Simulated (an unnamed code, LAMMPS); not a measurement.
## Aqueous Ca2+ and triflate, 1.2 mol of salt per kg of water at 300 K (152 atoms): cheaper and dearer calculations compared

Aim: see how far forces, energy, pressure and gap of aqueous Ca2+ and triflate, 1.2 mol of salt per kg of water at 300 K (152 atoms) move when the settings change, and what each change costs. A setting counts as converged where the r.m.s. difference of forces stays under 1 % of the r.m.s. force.

Calculated with the unnamed code; Kohn-Sham DFT, PBE+D4, PAW (set soft_2), plane waves.

### Step 1. The starting structure

The cell holds 152 atoms: 51 O, 2 S, 2 C, 6 F, 90 H and 1 Ca. Its edges and angles: a = 11.629 Å, b = 11.629 Å, c = 11.629 Å, α = 90.0°, β = 90.0°, γ = 90.0°. 45 H2O, 1 Ca2+, 2 triflate placed at random, at 1.21 g/cm³; overlaps pushed apart, then 10 ps at 420 K with divalent ions of Li, Roberts, Chakravorty and Merz (J. Chem. Theory Comput. 9, 2733 (2013)); MMFF94 bonds, angles, torsions, charges and radii (Halgren, J. Comput. Chem. 17, 490 (1996)) in harmonic and 12-6 forms; SPC/E water (Berendsen, Grigera and Straatsma, J. Phys. Chem. 91, 6269 (1987)). Snapshot after 20 ps at 300 K and fixed volume.

Limits known from the start: The network of contacts between molecules at the start is that of the classical potential that made the cell, and needn't be the one that DFT or experiment would give. The density was typed from a rule of thumb and may lie off the real one at this temperature. Only the Γ point is sampled, in a cell whose shortest periodic width is 12 Å.

### Step 2. How the cell was made

A classical potential supplies the starting structure, since it reaches far longer times than DFT.

This step: classical MD, divalent ions of Li, Roberts, Chakravorty and Merz (J. Chem. Theory Comput. 9, 2733 (2013)); MMFF94 bonds, angles, torsions, charges and radii (Halgren, J. Comput. Chem. 17, 490 (1996)) in harmonic and 12-6 forms; SPC/E water (Berendsen, Grigera and Straatsma, J. Phys. Chem. 91, 6269 (1987)) (LAMMPS 22 Jul 2025 - Update 4).

in.lmp

```
# aqueous Ca2+ and triflate, 1.2 mol of salt per kg of water
units real
atom_style full
boundary p p p
bond_style harmonic
angle_style harmonic
dihedral_style opls
improper_style harmonic
special_bonds lj 0 0 0.5 coul 0 0 0.75
read_data data.lmp
neigh_modify delay 0 every 1 check yes one 4000
comm_modify cutoff 12.0
timestep 0.5
thermo_style custom step time temp pe press density
thermo_modify norm yes
# push overlapping molecules apart
pair_style soft 2.6
pair_coeff * * 0.0
variable a equal ramp(1,60)
fix ad all adapt 1 pair soft a * * v_a
velocity all create 420 348756 mom yes dist gaussian
fix lim all nve/limit 0.03
fix lan all langevin 420 420 50 348757 zero yes
thermo 1000
run 3000 post no
unfix ad
pair_style lj/cut/coul/long 9.0
pair_modify mix arithmetic tail yes
pair_coeff 1 1 0.0763 3.0960   # O
pair_coeff 2 2 0.2681 3.4180   # S
pair_coeff 3 3 0.0678 3.3680   # C
pair_coeff 4 4 0.0801 2.5590   # F
pair_coeff 5 5 0.1553 3.1660   # O
pair_coeff 6 6 0.0000 1.0000   # H
# [... 20 lines left out ...]
compute msd all msd com yes
thermo 5000
fix md all nvt temp 300 300 100
run 20000 post no
print "== T300: mean square displacement over the hold $(c_msd[4]:%.2f) A^2"
unfix md
uncompute msd
write_dump all custom T300.dump id type xs ys zs modify sort id
```

The run is started by

```
> lmp -in in.lmp -log none -nocite
```

Numbers of over 12 decimals in the logs are rounded to 6 here.

What it wrote:

```text
LAMMPS (22 Jul 2025 - Update 4)
Reading data file ...
  orthogonal box = (0 0 0) to (11.62932 11.62932 11.62932)
  152 atoms
  orthogonal box = (0 0 0) to (11.62932 11.62932 11.62932)
  104 bonds
  69 angles
  18 dihedrals
WARNING: Bond/angle/dihedral extent > half of periodic box length
   Step          Time           Temp          PotEng         Press         Density
         0   0              420            0.34023533     1460.395       1.2129993
      1000   500            387.10562      0.97508256     26219.999      1.2129993
      2000   1000           399.78353      0.99161726     37283.012      1.2129993
      3000   1500           365.29062      0.86718344     48313.748      1.2129993
PPPM initialization ...
WARNING: System is not charge neutral, net charge = -0.0002
  G vector (1/distance) = 0.30974619
  grid = 8 8 8
  estimated relative force accuracy = 5.1491052e-05
   Step          Time           Temp          PotEng         Press         Density
      3000   1500           365.29062      1.77011        45286.23       1.2129993
      3100   1550           365.29062     -4.5455653     -4837.7006      1.2129993
      3200   1600           365.29062     -4.780577      -1664.8827      1.2129993
[... 15 lines left out ...]
WARNING: Bond/angle/dihedral extent > half of periodic box length
   Step          Time           Temp          PotEng         Press         Density
      2000   1000           594.50476     -3.9619678     -3806.0778      1.2129993
[... 5 lines left out ...]
WARNING: Bond/angle/dihedral extent > half of periodic box length
WARNING: Bond/angle/dihedral extent > half of periodic box length
   Step          Time           Temp          PotEng         Press         Density
[... 4 lines left out ...]
WARNING: Bond/angle/dihedral extent > half of periodic box length
WARNING: Bond/angle/dihedral extent > half of periodic box length
   Step          Time           Temp          PotEng         Press         Density
[... 2 lines left out ...]
     25000   24000          295.69967     -4.3467866     -3326.5789      1.2129993
     30000   29000          316.82492     -4.2898375      1504.3455      1.2129993
     35000   34000          302.84252     -4.3987145     -2635.9125      1.2129993
     37000   36000          299.32022     -4.338207      -1912.1841      1.2129993
WARNING: Bond/angle/dihedral extent > half of periodic box length
== T300: mean square displacement over the hold 12.38 A^2
```

The input also reads data.lmp (atoms, bonds and types; not printed here).

### Step 3. Plane-wave single point

The first run fixes the reference, at a cutoff of 420 eV.

input.yaml

```yaml
crystal:
  lattice:
    - [11.62932, 0.0, 0.0]
    - [0.0, 11.62932, 0.0]
    - [0.0, 0.0, 11.62932]
  atoms:
    - { symbol: O, position: [0.16006, 0.875, 0.72928] }
    - { symbol: S, position: [0.12862, 0.97389, 0.7963] }
    - { symbol: O, position: [0.22968, 0.04134, 0.82731] }
    - { symbol: O, position: [0.04425, 0.04702, 0.73346] }
    - { symbol: C, position: [0.05709, 0.91651, 0.933] }
    - { symbol: F, position: [0.12556, 0.905, 0.02625] }
    - { symbol: F, position: [0.00432, 0.81464, 0.92179] }
    - { symbol: F, position: [0.97716, 0.98976, 0.97326] }
    - { symbol: O, position: [0.82284, 0.90325, 0.5265] }
    - { symbol: S, position: [0.78802, 0.78474, 0.52454] }
    - { symbol: O, position: [0.81558, 0.73606, 0.40801] }
    - { symbol: O, position: [0.84434, 0.71906, 0.61216] }
    - { symbol: C, position: [0.6228, 0.78064, 0.55309] }
    - { symbol: F, position: [0.56441, 0.68509, 0.51432] }
    - { symbol: F, position: [0.56725, 0.86537, 0.49994] }
    - { symbol: F, position: [0.60045, 0.78531, 0.67221] }
    - { symbol: O, position: [0.05901, 0.60435, 0.00872] }
    - { symbol: H, position: [0.10491, 0.58138, 0.93974] }
    - { symbol: H, position: [0.99098, 0.65065, 0.98376] }
    - { symbol: O, position: [0.85856, 0.3527, 0.59002] }
    - { symbol: H, position: [0.77416, 0.34107, 0.60166] }
    - { symbol: H, position: [0.9015, 0.31998, 0.65695] }
    - { symbol: O, position: [0.23011, 0.04863, 0.39219] }
    - { symbol: H, position: [0.28097, 0.9864, 0.42274] }
    - { symbol: H, position: [0.15557, 0.04837, 0.43507] }
    - { symbol: O, position: [0.46067, 0.48176, 0.62323] }
    - { symbol: H, position: [0.42461, 0.54546, 0.66835] }
    - { symbol: H, position: [0.47403, 0.50789, 0.5424] }
    - { symbol: O, position: [0.88613, 0.4439, 0.15422] }
    - { symbol: H, position: [0.87478, 0.42184, 0.07189] }
    - { symbol: H, position: [0.81145, 0.43707, 0.19629] }
    - { symbol: O, position: [0.43412, 0.95606, 0.77917] }
    [... 114 atom lines left out ...]
    - { symbol: H, position: [0.79908, 0.99872, 0.64049] }
    - { symbol: H, position: [0.89407, 0.0473, 0.73179] }
    - { symbol: O, position: [0.30098, 0.19576, 0.66354] }
    - { symbol: H, position: [0.28167, 0.12406, 0.7069] }
    - { symbol: H, position: [0.37308, 0.18338, 0.61834] }
    - { symbol: Ca, position: [0.06745, 0.54872, 0.21124] }
kpoints:
  mp_grid: { grid: [1, 1, 1] }
hamiltonian:
  xc: pbe
  dispersion: d4
scf:
  occupations: { method: fixed }
output:
  forces: true
  stress: true
  populations: true
  dos:
    method: { smearing: { sigma: 0.1 } }
    de: 0.1
    projected: { site_lists: { C: [C], Ca: [Ca], F: [F], H: [H], O: [O] } }
  eigenvalues: true
  write_density: true
  write_potential: true
  volumetric_format: npy
  elf: true
```

The run is started by

```
> dft run input.yaml --threads 4 --pin off --max-ram 15872MiB --backend cpu --events-out ev --progress --plain --runs-dir out
```

What it wrote:

```text
Engine: dft, aarch64-unknown-linux-gnu
Pseudopotentials: kind: paw
Pseudopotential: O, paw, valence charge 6, recommended cutoff 420 eV (normal), O.paw
Pseudopotential: S, paw, valence charge 6, recommended cutoff 420 eV (normal), S.paw
Pseudopotential: C, paw, valence charge 4, recommended cutoff 420 eV (normal), C.paw
Pseudopotential: F, paw, valence charge 7, recommended cutoff 420 eV (normal), F.paw
Pseudopotential: H, paw, valence charge 1, recommended cutoff 420 eV (normal), H.paw
Pseudopotential: Ca, paw, valence charge 10, recommended cutoff 420 eV (normal), Ca.paw
[... 5 lines on functional and potentials left out ...]
Crystal: 152 atoms, lattice volume = 1572.762 Å³
Basis set: ecut = 420 eV, 30839 PW (Γ), exchange–correlation on 160×160×160 points (8 copies of the dense FFT grid, shifted against one another)
Bands: 386, of which v1, the nominal top of the filled ones, is band 234 counted from 1 (233 counted from 0)
Symmetry: 1 space group operations
Space group: P1 (ITA 1), of the structure as read, at distance tolerance 1.2e-4 Å
k-points: 1
[... 13 lines on functional and potentials left out ...]
Initial density: superposition of atomic densities (neutral atoms: chi_scale 0, normalization atom), corrected by the library's trained network
Initial wavefunctions: pseudopotential atomic-orbital guess
Functional: x = pbe(κ = 0.804, μ = 0.219515), c = pbe(β = 0.066725)
SCF iter   1: F=—  HF=-39359.638782 eV  |F-HF|=—  |Δ(HF+E_count)|=         —  Δρ=4.61e-3  dr2=7.91e-1  ethr=1.77e-3  ⟨swp⟩=4.0  Hψ=1458  notcnv=0  defer=150
preconditioner: auto → Resta (q_TF=auto, 2.229 Å⁻¹)  ε∞=2.3  [insulator: Δε(μ)=3.965 eV  Ē_g=17.430 eV  n_scr=304 (ndim 8)  ℏωp=19.9 eV  f_vac=0.279  ε∞_Penn≈2.3]
SCF iter   2: F=—  HF=-39359.342625 eV  |F-HF|=—  |Δ(HF+E_count)|=   2.96e-1  Δρ=2.53e-3  dr2=1.73e-1  ethr=1.69e-4  ⟨swp⟩=3.0  Hψ=563  notcnv=0  defer=150
SCF iter   3: F=—  HF=-39359.266535 eV  |F-HF|=—  |Δ(HF+E_count)|=   7.61e-2  Δρ=1.54e-3  dr2=4.93e-2  ethr=3.69e-5  ⟨swp⟩=3.0  Hψ=476  notcnv=0  defer=150
SCF iter   4: F=—  HF=-39359.249662 eV  |F-HF|=—  |Δ(HF+E_count)|=   1.69e-2  Δρ=5.05e-4  dr2=5.68e-3  ethr=1.05e-5  ⟨swp⟩=3.0  Hψ=678  notcnv=0  defer=150
SCF iter   5: F=—  HF=-39359.248176 eV  |F-HF|=—  |Δ(HF+E_count)|=   1.49e-3  Δρ=2.42e-4  dr2=8.72e-4  ethr=1.21e-6  ⟨swp⟩=3.0  Hψ=494  notcnv=0  defer=150
SCF iter   6: F=—  HF=-39359.248093 eV  |F-HF|=—  |Δ(HF+E_count)|=   8.35e-5  Δρ=1.08e-4  dr2=1.46e-4  ethr=1.86e-7  ⟨swp⟩=3.0  Hψ=499  notcnv=0  defer=148
SCF iter   7: F=—  HF=-39359.248087 eV  |F-HF|=—  |Δ(HF+E_count)|=   5.92e-6  Δρ=3.09e-5  dr2=1.23e-5  ethr=3.11e-8  ⟨swp⟩=3.0  Hψ=499  notcnv=0  defer=146
SCF iter   8: F=—  HF=-39359.248436 eV  |F-HF|=—  |Δ(HF+E_count)|=   3.49e-4  Δρ=1.52e-5  dr2=3.39e-6  ethr=2.64e-9  ⟨swp⟩=2.0  Hψ=613  notcnv=0  defer=145
SCF iter   9: F=—  HF=-39359.248436 eV  |F-HF|=—  |Δ(HF+E_count)|=   1.64e-7  Δρ=3.79e-6  dr2=1.74e-7  ethr=7.25e-10  ⟨swp⟩=3.0  Hψ=469  notcnv=0  defer=145
SCF iter  10: F=-39359.248436 eV  HF=-39359.248436 eV  |F-HF|=4.11e-8  |Δ(HF+E_count)|=   1.25e-7  Δρ=2.34e-6  dr2=6.71e-8  ethr=2.14e-11  ⟨swp⟩=24.0  Hψ=3975  notcnv=0
SCF 1 converged in 10 iterations: F = -39359.248436 eV  dr2 = 6.71e-8
  greatest PAW one-centre occupation: 0.995 electrons in one spin orbital (limit 2), on the Ca atom at site 151 (counted from 0), in its partial waves of l = 0
WARN: The input density's exchange-correlation potential varies sharply where the density is thin. Do not read a vacuum level from v_tot or v_xc, or from such a field of the output density. On a cell that repeats whose density bears no net charge and no dipole along the vacuum's axis use v_es (v_loc + v_h of the components); [...]
SCF converged after 10 iterations
Free energy (F): -39359.248436 eV
Harris-Foulkes:  -39359.248436 eV  (|F-HF|=4.11e-8)
Internal energy: -39359.248436 eV  (E = F + TS)
E sigma→0 (E₀):  -39359.248436 eV
Fermi energy:    -0.589655 eV
--- Per-component energies (eV) ---
  E_band       = -4568.371250
  E_kinetic    = 12072.667678
  E_local      = -40818.672235  (includes V_loc(G=0)·N_el)
  E_nonlocal   = 3211.888973
  E_hartree    = 15111.143457
  E_xc         = -5431.153779
  E_vxc        = -6861.379395  (∫ρ·V_xc dr)
  E_paw        = -11595.996134  (= ΣΔE_a)
  E_vpaw       = -2395.182618  (= ΣTr[D̂ρ^β])
  E_aug_tail   = 0.035533  (compensation charges beyond the density's cutoff)
  E_ewald      = -11903.519070
  E_disp       = -5.642859  (pairwise vdW)
  E_smearing   = -0.000000  (= −TS)
  E_closure    = -0.000000  (closes the sum)
  Σ components = -39359.248436   (vs F -39359.248436, Δ=0.00e0)
--- Forces (eV/Å), atoms counted from 1 ---
  atom   1  O      0.24368322    -1.32301170    -0.10558172
  atom   2  S     -0.74541933     0.88217848    -1.41743524
  atom   3  O     -0.24523892    -0.31726360    -0.04426174
  atom   4  O      0.18212035    -0.25268026     1.09939394
  atom   5  C     -0.15609208    -0.95807970     2.87133733
  atom   6  F      1.12383496     0.05748212    -1.20416766
  atom   7  F      0.26194625     0.49617833    -1.43235816
  atom   8  F      0.09408686     1.63443876    -1.19971902
  atom   9  O     -0.52667972     2.07926355    -0.08175104
  atom  10  S      0.65454222    -1.90850450    -2.23636430
  atom  11  O     -1.47274556     0.29755232     1.12047384
  atom  12  O     -1.21315588    -1.03129423     1.53027812
  atom  13  C     -2.27176395    -1.26543173     0.88730956
  atom  14  F      1.90420521     0.37212294     0.47713008
[...]
atom 151  H     -0.80687031    -0.34765324     0.54147911
  atom 152  Ca     0.60048981    -0.50871939     0.56427941
  max |Σ_I F_I| component: 7.92e-5 eV/Å
--- Stress (GPa, compression-positive) ---
       -1.900704       0.071099       0.457482
        0.071099      -0.439635      -0.127760
        0.457482      -0.127760      -2.332988
  P = ⅓ Tr σ = -1.5578 GPa (-15.578 kbar)
--- Band table (eV) ---
  k-point 0: bands = ["-38.7697", "-29.8428", "-29.2251", "-27.5075", [... 370 levels ...], "11.2849", "11.3085", "11.3284", "11.3926", "11.4070", "11.4398", "11.4805", "11.5335", "11.5720", "11.5940", "11.6249", "11.6491"]
--- Löwdin populations: 152 sites ---
  site symbol       q [e]
     0      O      6.7049
     1      S      3.7210
     2      O      6.6767
[...]
151     Ca      8.2657
  spilling = 0.011839 (of n_electrons = 468.000000)
```

Elapsed: 30 s, on 4 threads of Arm Neoverse V1, shared host; peak memory 2 GiB.

In the SCF lines HF is the Harris–Foulkes energy and dr2 the Hartree energy of the density residual, in eV; the loop may stop once dr2 is under the threshold and the program's other checks hold. Hψ counts applications of the Hamiltonian.

The program notes that the exchange-correlation potential is rough where the density is thin.

Numbers from this run:

```
free energy                                      : -39359.2484 eV
free energy per atom                             : -258.9424 eV/atom
SCF cycles                                       : 10
pressure                                         : -1.558 GPa
r.m.s. force component                           : 0.6615 eV/Å
longest force                                    : 3.031 eV/Å
Fermi energy                                     : -0.5897 eV
gap (highest filled to lowest empty level) : 3.213 eV
spilling of the projection                       : 0.01184
```

The r.m.s. force component of 0.66 eV/Å and the pressure of -1.6 GPa set the scale for the differences below.

### Step 4. Cutoff 250 eV

The basis is cut, and this run measures the price in accuracy. It goes from 420 to 250 eV.

Changes to input.yaml since step 3:

```diff
@@ -23,5 +23,3 @@
   eigenvalues: true
-  write_density: true
-  write_potential: true
-  volumetric_format: npy
-  elf: true
+basis:
+  ecutwfc: "250 eV"
```

What it wrote:

```text
Warning: basis.ecutwfc = 250 eV is below the records' recommended 420 eV, and the density's cutoff is lower with it unless basis.ecutrho_ratio is high enough to keep the records' density cutoff: compare with a run at a higher cutoff
[...]
Crystal: 152 atoms, lattice volume = 1572.762 Å³
Basis set: ecut = 250 eV, 13997 PW (Γ), exchange–correlation on 120×120×120 points (8 copies of the dense FFT grid, shifted against one another)
Bands: 386, of which v1, the nominal top of the filled ones, is band 234 counted from 1 (233 counted from 0)
Symmetry: 1 space group operations
[...]
k-points: 1
[...]
SCF iter   1: F=—  HF=-39236.192903 eV  |F-HF|=—  |Δ(HF+E_count)|=         —  Δρ=5.01e-2  dr2=1.19e1  ethr=1.77e-3  ⟨swp⟩=5.0  Hψ=1398  notcnv=0  defer=148
[...]
SCF iter  11: F=-39232.781501 eV  HF=-39232.781501 eV  |F-HF|=4.86e-8  |Δ(HF+E_count)|=   2.58e-7  Δρ=2.58e-6  dr2=8.17e-8  ethr=2.14e-11  ⟨swp⟩=18.0  Hψ=2754  notcnv=0
SCF 1 converged in 11 iterations: F = -39232.781501 eV  dr2 = 8.17e-8
[...]
SCF converged after 11 iterations
Free energy (F): -39232.781501 eV
[...]
Internal energy: -39232.781501 eV  (E = F + TS)
E sigma→0 (E₀):  -39232.781501 eV
Fermi energy:    -0.544136 eV
[...]
--- Forces (eV/Å), atoms counted from 1 ---
  atom   1  O      0.46536509    -1.90209203    -0.46137065
  atom   2  S     -0.87670082     0.66189663    -1.13122671
  atom   3  O      0.27145540    -0.05982257     0.00807326
  atom   4  O     -0.46536607     0.22924149     0.75015764
  atom   5  C      0.32704873    -0.62328474     1.91697892
  atom   6  F      1.00620677    -0.09614074    -0.88593761
  atom   7  F      0.12230314     0.34878736    -1.14295640
  atom   8  F     -0.00105199     1.60427680    -0.90309821
  atom   9  O     -0.44394218     2.60303228    -0.06186038
  atom  10  S      0.22048137    -1.88751961    -2.03489305
  atom  11  O     -1.42535705    -0.00675289     0.35611530
  atom  12  O     -1.21183440    -1.25175138     1.98055016
  atom  13  C     -1.09882472    -1.13535156     0.57426023
  atom  14  F      1.43069581     0.27447086     0.43049354
[...]
atom 151  H     -1.06063497    -0.32839476     0.69750032
  atom 152  Ca     0.61938220    -0.57410884     0.66838424
  max |Σ_I F_I| component: 3.65e-4 eV/Å
--- Stress (GPa, compression-positive) ---
       -2.788716       0.175074       0.546801
        0.175074      -1.222516      -0.217513
        0.546801      -0.217513      -3.330600
  P = ⅓ Tr σ = -2.4473 GPa (-24.473 kbar)
--- Band table (eV) ---
[...]
--- Löwdin populations: 152 sites ---
  site symbol       q [e]
     0      O      6.7243
     1      S      3.7060
     2      O      6.6980
[...]
151     Ca      8.2557
  spilling = 0.011038 (of n_electrons = 468.000000)
```

Wall time 18 s (4 threads); peak memory 1.1 GiB.

The program notes that the cutoff lies under the one recommended for these potentials.

Forces differ from the reference by 188 meV/Å r.m.s., 28 % of their size, far over a tolerance of 1 %; the energy by +832 meV/atom, the pressure by -0.89 GPa and the gap by -0.14 eV. The setting is coarser than the default on purpose.

[end of part 1 of 3]

[Logs are printed without paths, hosts, clocks, repeated set-up lines and the standing remarks that a program may print on its own settings, such as how far it seeks lower states.]

[Hosts, paths, dates, database ids (printed as entryN), source tags and the programs' standing remarks are cut or masked in the printed files.]

[The MMFF94 radii named for the starting cell were scaled by 0.96; in molecules described by MMFF94, hydrogen bound to N, O or S took a small fixed 12-6 site in their place.]
